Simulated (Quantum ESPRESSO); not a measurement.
# CrCl3: parallel and opposed starts, part 2 of 2

Does CrCl3 prefer parallel or opposed moments?

Quantum ESPRESSO 7.5; LDA; plane waves with GBRV 1.5 LDA potentials, no spin-orbit coupling.

So far, absolute magnetization (μB): step 2 (run 1, typed as ferro ++) 6.52.

## 3. Run 2, typed as antiferro +−

pw.in reads:

```
&CONTROL
  calculation = 'scf'
  prefix = 'pwscf'
  outdir = './tmp'
  pseudo_dir = './pseudo'
  disk_io = 'nowf'
/
&SYSTEM
  ibrav = 0
  celldm(1) = 8
  nat = 8
  ntyp = 3
  ecutwfc = 40
  ecutrho = 280
  nbnd = 47
  occupations = 'smearing'
  smearing = 'fd'
  degauss = 0.00367493
  nspin = 2
  starting_magnetization(1) = 0.2143
  starting_magnetization(2) = -0.2143
  starting_magnetization(3) = 0
/
&ELECTRONS
  conv_thr = 1.6d-08
  electron_maxstep = 150
  mixing_beta = 0.3
/
ATOMIC_SPECIES
Cr1    51.9961 cr_lda_v1.5.uspp.F.UPF
Cr2    51.9961 cr_lda_v1.5.uspp.F.UPF
Cl     35.4500 cl_lda_v1.4.uspp.F.UPF
CELL_PARAMETERS alat
   0.7081878643461    0.4088724541223    1.4082561263661
  -0.7081878643461    0.4088724541223    1.4082561263661
   0.0000000000000   -0.8177449082446    1.4082561263661
ATOMIC_POSITIONS crystal
Cr1     0.3334694100    0.3334694100    0.3334694100
Cr2     0.6665305900    0.6665305900    0.6665305900
Cl      0.7189922000    0.0743753200    0.4306540800
Cl      0.9256246800    0.5693459200    0.2810078000
Cl      0.0743753200    0.4306540800    0.7189922000
Cl      0.5693459200    0.2810078000    0.9256246800
Cl      0.2810078000    0.9256246800    0.5693459200
Cl      0.4306540800    0.7189922000    0.0743753200
K_POINTS automatic
4 4 4 0 0 0
```

Launch:

```sh
OMP_NUM_THREADS=1 mpirun -n 4 pw.x -nk 4 -in pw.in > pw.out
```

Output:

```text
[banner, memory and clock lines left out]
Program PWSCF v.7.5 starts

     Message from routine setup:
     using ibrav=0 with symmetry is DISCOURAGED, use correct ibrav instead

     bravais-lattice index     =            0
     lattice parameter (alat)  =       8.0000  a.u.
     unit-cell volume          =    1252.6773 (a.u.)^3
     number of atoms/cell      =            8
     number of atomic types    =            3
     number of electrons       =        70.00
     number of Kohn-Sham states=           47
     kinetic-energy cutoff     =      40.0000  Ry
     charge density cutoff     =     280.0000  Ry
     scf convergence threshold =      1.6E-08
     mixing beta               =       0.3000
     number of iterations used =            8  plain     mixing
     Exchange-correlation=  SLA  PZ   NOGX NOGC
                           (   1   1   0   0   0   0   0)

     celldm(1)=   8.000000  celldm(2)=   0.000000  celldm(3)=   0.000000
     celldm(4)=   0.000000  celldm(5)=   0.000000  celldm(6)=   0.000000

     crystal axes: (cart. coord. in units of alat)
               a(1) = (   0.708188   0.408872   1.408256 )
               a(2) = (  -0.708188   0.408872   1.408256 )
               a(3) = (   0.000000  -0.817745   1.408256 )

     reciprocal axes: (cart. coord. in units 2 pi/alat)
               b(1) = (  0.706027  0.407625  0.236699 )
               b(2) = ( -0.706027  0.407625  0.236699 )
               b(3) = (  0.000000 -0.815250  0.236699 )

     PseudoPot. # 1 for Cr read from file:
     cr_lda_v1.5.uspp.F.UPF
     Pseudo is Ultrasoft + core correction, Zval = 14.0

     PseudoPot. # 2 for Cr read from file:
     cr_lda_v1.5.uspp.F.UPF
     Pseudo is Ultrasoft + core correction, Zval = 14.0

     PseudoPot. # 3 for Cl read from file:
     cl_lda_v1.4.uspp.F.UPF
     Pseudo is Ultrasoft + core correction, Zval =  7.0

     atomic species   valence    mass     pseudopotential
     Cr1              14.00    51.99610     Cr( 1.00)
     Cr2              14.00    51.99610     Cr( 1.00)
     Cl                7.00    35.45000     Cl( 1.00)

     Starting magnetic structure
     atomic species   magnetization
     Cr1             0.214
     Cr2            -0.214
     Cl              0.000

      3 Sym. Ops. (no inversion) found

   Cartesian axes

     site n.     atom                  positions (alat units)
         1        Cr1    tau(   1) = (   0.0000000   0.0000000   1.4088310  )
         2        Cr2    tau(   2) = (   0.0000000   0.0000000   2.8159374  )
         3        Cl     tau(   3) = (   0.4565099  -0.0277791   1.7237359  )
         4        Cl     tau(   4) = (   0.2523123   0.3814596   2.5010325  )
         5        Cl     tau(   5) = (  -0.2523123  -0.3814596   1.7237359  )
         6        Cl     tau(   6) = (   0.2041976  -0.4092387   2.5010325  )
         7        Cl     tau(   7) = (  -0.4565099   0.0277791   2.5010325  )
         8        Cl     tau(   8) = (  -0.2041976   0.4092387   1.7237359  )

     number of k points=    14  Fermi-Dirac smearing, width (Ry)=  0.0037
                       cart. coord. in units 2pi/alat
        k(    1) = (   0.0000000   0.0000000   0.0000000), wk =   0.0156250
        k(    2) = (   0.0000000  -0.2038125   0.0591748), wk =   0.0937500
        k(    3) = (   0.0000000   0.4076251  -0.1183497), wk =   0.0468750
        k(    4) = (  -0.1765068  -0.1019063   0.1183497), wk =   0.0937500
        k(    5) = (  -0.1765068   0.5095313  -0.0591748), wk =   0.0937500
        [... 9 further k-points ...]

     Dense  grid:    99037 G-vectors     FFT dimensions: (  72,  72,  72)

     Smooth grid:    42879 G-vectors     FFT dimensions: (  54,  54,  54)

     Check: negative core charge=   -0.000003
     Generating pointlists ...
     new r_m :   0.2291 (alat units)  1.8324 (a.u.) for type    1
     new r_m :   0.2291 (alat units)  1.8324 (a.u.) for type    2
     new r_m :   0.2291 (alat units)  1.8324 (a.u.) for type    3

     Initial potential from superposition of free atoms

     starting charge      67.9999, renormalised to      70.0000

     negative rho (up, down):  4.598E-02 4.598E-02
     Starting wfcs are   44 randomized atomic wfcs +    3 random wfcs

     Self-consistent Calculation

     iteration #  1     ecut=    40.00 Ry     beta= 0.30
     Davidson diagonalization with overlap
     ethr =  1.00E-02,  avg # of iterations =  5.2

     Threshold (ethr) on eigenvalues was too large:
     Diagonalizing with lowered threshold

     Davidson diagonalization with overlap
     ethr =  4.82E-04,  avg # of iterations =  2.0

     negative rho (up, down):  4.500E-02 4.500E-02

     total energy              =    -551.26186914 Ry
     estimated scf accuracy    <       0.40536793 Ry

     total magnetization       =     0.00 Bohr mag/cell
     absolute magnetization    =     6.04 Bohr mag/cell

     iteration #  2     ecut=    40.00 Ry     beta= 0.30
     Davidson diagonalization with overlap
     ethr =  5.79E-04,  avg # of iterations =  2.6

     negative rho (up, down):  4.407E-02 4.407E-02

     total energy              =    -551.27439071 Ry
     estimated scf accuracy    <       0.10131417 Ry

     total magnetization       =    -0.00 Bohr mag/cell
     absolute magnetization    =     6.24 Bohr mag/cell

     [... further iterations left out ...]

     iteration # 11     ecut=    40.00 Ry     beta= 0.30
     Davidson diagonalization with overlap
     ethr =  3.30E-10,  avg # of iterations =  2.3

     negative rho (up, down):  4.526E-02 4.526E-02

     total energy              =    -551.30048103 Ry
     estimated scf accuracy    <       0.00000007 Ry

     total magnetization       =     0.00 Bohr mag/cell
     absolute magnetization    =     6.32 Bohr mag/cell

     iteration # 12     ecut=    40.00 Ry     beta= 0.30
     Davidson diagonalization with overlap
     ethr =  9.55E-11,  avg # of iterations =  2.0

     negative rho (up, down):  4.526E-02 4.526E-02

     Magnetic moment per site  (integrated on atomic sphere of radius R)
     atom   1 (R=0.229)  charge= 11.7443  magn=  2.5886
     atom   2 (R=0.229)  charge= 11.7443  magn= -2.5886
     atom   3 (R=0.229)  charge=  5.0713  magn=  0.0002
     atom   4 (R=0.229)  charge=  5.0713  magn= -0.0002
     atom   5 (R=0.229)  charge=  5.0713  magn=  0.0002
     atom   6 (R=0.229)  charge=  5.0713  magn= -0.0002
     atom   7 (R=0.229)  charge=  5.0713  magn= -0.0002
     atom   8 (R=0.229)  charge=  5.0713  magn=  0.0002

     End of self-consistent calculation

     [... lines left out ...]
     the Fermi energy is     4.3432 ev

!    total energy              =    -551.30048105 Ry
     estimated scf accuracy    <          9.7E-09 Ry
     smearing contrib. (-TS)   =      -0.00000002 Ry
     internal energy E=F+TS    =    -551.30048103 Ry

     The total energy is F=E-TS. E is the sum of the following terms:
     one-electron contribution =    -381.75659950 Ry
     hartree contribution      =     210.62313223 Ry
     xc contribution           =    -100.60993777 Ry
     ewald contribution        =    -279.55707599 Ry

     total magnetization       =     0.00 Bohr mag/cell
     absolute magnetization    =     6.32 Bohr mag/cell

     convergence has been achieved in  12 iterations
```

Wall time 82 s (4 MPI ranks of Arm Neoverse V1, shared host); peak memory 0.88 GiB.

Spin moment in the atom's sphere by atom:

| atom | spin moment in the atom's sphere (μB) |
| --- | --- |
| Cr1 | 2.59 |
| Cr2 | -2.59 |
| Cl3 | 0.00 |
| Cl4 | 0.00 |
| Cl5 | 0.00 |
| Cl6 | 0.00 |
| Cl7 | 0.00 |
| Cl8 | 0.00 |

Read from the output:

```yaml
smearing_term_ts: 3.37e-7 eV
magnetization: 0 μB
absolute_magnetization: 6.324 μB
final_state: antiferromagnetic
```

Spin density in the ac plane of the conventional cell at fractional y = 0.000, with atoms of Cr and Cl within 0.2 Å of it.

Values in e/Å³, 13 rows by 16 columns, each cell a mean:
```
 0.0  0.0  0.0  0.0  0.0  0.0  0.0  0.0  0.0  0.0  0.0  0.0  0.0  0.0  0.0  0.0
 0.0  0.0  0.0  0.0  0.0  0.0  0.0  0.0  0.0  0.0  0.0  0.0  0.0  0.0  0.0  0.0
 0.0  0.0  0.0  0.0  0.0  0.0  0.0  0.0  0.0  0.0  0.0  0.0  0.0  0.0  0.0  0.0
 0.5  0.2  0.1  0.0  0.0  0.0  0.0  0.0  0.0  0.0  0.0  0.0  0.0  0.0  0.0  0.3
 2.1  0.8  0.1  0.0  0.0  0.0  0.0  0.0  0.0  0.0  0.0  0.0  0.0  0.1  0.5  1.6
 0.0  0.0  0.0  0.0  0.0  0.0  0.0  0.0  0.0  0.0  0.0  0.0  0.0  0.0  0.0  0.0
 0.0  0.0  0.0  0.0  0.0  0.0  0.0  0.0  0.0  0.0  0.0  0.0  0.0  0.0  0.0  0.0
-0.1  0.0  0.0  0.0  0.0  0.0  0.0  0.0  0.0  0.0  0.0  0.0  0.0  0.0  0.0  0.0
-2.3 -0.9 -0.2  0.0  0.0  0.0  0.0  0.0  0.0  0.0  0.0  0.0  0.0 -0.1 -0.4 -1.7
-0.2 -0.1  0.0  0.0  0.0  0.0  0.0  0.0  0.0  0.0  0.0  0.0  0.0  0.0 -0.1 -0.2
 0.0  0.0  0.0  0.0  0.0  0.0  0.0  0.0  0.0  0.0  0.0  0.0  0.0  0.0  0.0  0.0
 0.0  0.0  0.0  0.0  0.0  0.0  0.0  0.0  0.0  0.0  0.0  0.0  0.0  0.0  0.0  0.0
 0.0  0.0  0.0  0.0  0.0  0.0  0.0  0.0  0.0  0.0  0.0  0.0  0.0  0.0  0.0  0.0
```
Columns run along a (6.0 Å), rows up along c (17.9 Å), edges of the conventional cell, whose origin can differ from the input's. Atoms in or near the plane, at fractional coordinates: Cr at (0.00, 0.67), Cr at (0.00, 0.33), Cl at (0.31, 0.26), Cl at (0.64, 0.07), Cl at (0.36, 0.93), Cl at (0.67, 0.41), Cl at (0.69, 0.74), Cl at (0.33, 0.59).

Valence density in the ac plane of the conventional cell at fractional y = 0.000, with atoms of Cr and Cl within 0.2 Å of it. It is the smooth field of the valence electrons, not physical close to the nuclei.

Values in units of 1e0 e/Å³, 13 rows by 16 columns, each cell a mean:
```
0.0 0.0 0.1 0.4 1.1 0.8 0.9 1.0 0.4 0.1 0.1 0.0 0.0 0.0 0.0 0.0
0.0 0.0 0.1 0.3 0.7 0.8 0.9 0.7 0.2 0.1 0.0 0.0 0.0 0.0 0.0 0.0
0.0 0.0 0.0 0.0 0.0 0.0 0.0 0.0 0.1 0.3 0.6 0.6 0.4 0.2 0.1 0.0
1.6 0.7 0.2 0.1 0.1 0.0 0.0 0.1 0.5 1.2 1.2 1.1 1.3 0.7 0.4 1.2
7.1 4.3 0.7 0.5 0.7 0.7 0.6 0.3 0.1 0.1 0.1 0.1 0.2 0.3 1.8 7.4
0.1 0.1 0.3 0.9 1.3 0.9 1.3 0.7 0.2 0.1 0.0 0.0 0.1 0.1 0.1 0.1
0.0 0.0 0.0 0.0 0.1 0.1 0.1 0.0 0.0 0.1 0.1 0.1 0.1 0.0 0.0 0.0
0.2 0.1 0.1 0.1 0.0 0.0 0.0 0.1 0.5 1.2 1.2 1.1 1.4 0.6 0.2 0.2
8.0 4.6 0.6 0.2 0.2 0.2 0.2 0.1 0.2 0.3 0.5 0.5 0.4 0.4 2.0 8.1
0.6 0.3 0.4 1.1 1.5 1.1 1.5 0.8 0.2 0.1 0.0 0.0 0.1 0.1 0.2 0.5
0.0 0.0 0.1 0.2 0.3 0.4 0.3 0.1 0.1 0.0 0.0 0.0 0.0 0.0 0.0 0.0
0.0 0.0 0.0 0.0 0.0 0.0 0.1 0.2 0.6 1.0 0.7 1.0 0.6 0.2 0.0 0.0
0.0 0.0 0.0 0.0 0.0 0.1 0.1 0.2 0.6 0.9 0.8 1.0 0.6 0.2 0.0 0.0
```
Columns run along a (6.0 Å), rows up along c (17.9 Å), edges of the conventional cell, whose origin can differ from the input's. Atoms in or near the plane, at fractional coordinates: Cr at (0.00, 0.67), Cr at (0.00, 0.33), Cl at (0.31, 0.26), Cl at (0.64, 0.07), Cl at (0.36, 0.93), Cl at (0.67, 0.41), Cl at (0.69, 0.74), Cl at (0.33, 0.59).

## 4. The states side by side

An order is kept where moments of 0.15 μB or more survive with the typed signs; meshes match where a doubled cell samples the same k points as the first cell.

Orders:

| start | final state | typed order kept | energy over the lowest (meV a seeded atom) | largest site moment (μB) | net moment (μB a cell of the first run) | mesh matched | CPU time (s) |
| --- | --- | --- | --- | --- | --- | --- | --- |
| ferro ++ | ferromagnetic | yes | 0 | 2.648 | 6 | yes | 345.6 |
| antiferro +- | antiferromagnetic | yes | 8.815 | 2.589 | 0 | yes | 327.7 |

## 5. Results

```json
{"lowest state found": "ferromagnetic (from ferro ++)", "largest site moment": "2.65 μB", "next state with moments": "antiferromagnetic, 8.81 meV a seeded atom higher"}
```

Only these 2 starts were compared; other wavevectors, canted and longer-period orders were not. No Hubbard term acts here. In such compounds local and semilocal functionals without one often delocalise the d electrons, and can shrink or lose moments and miss the size, sign and order of the couplings.

[Logs and program files are shortened in this print: banners, set-up blocks, solver, clock and traceback lines can be left out without a mark of their own.]

[Logs are printed without paths, hosts, clocks, repeated set-up lines and the standing remarks that a program may print on its own settings, such as how far it seeks lower states.]

[Hosts, paths, dates, database ids (printed as entryN), source tags and the programs' standing remarks are cut or masked in the printed files.]

[Where a cell is said to come from a database of computed structures, the database is the Materials Project.]
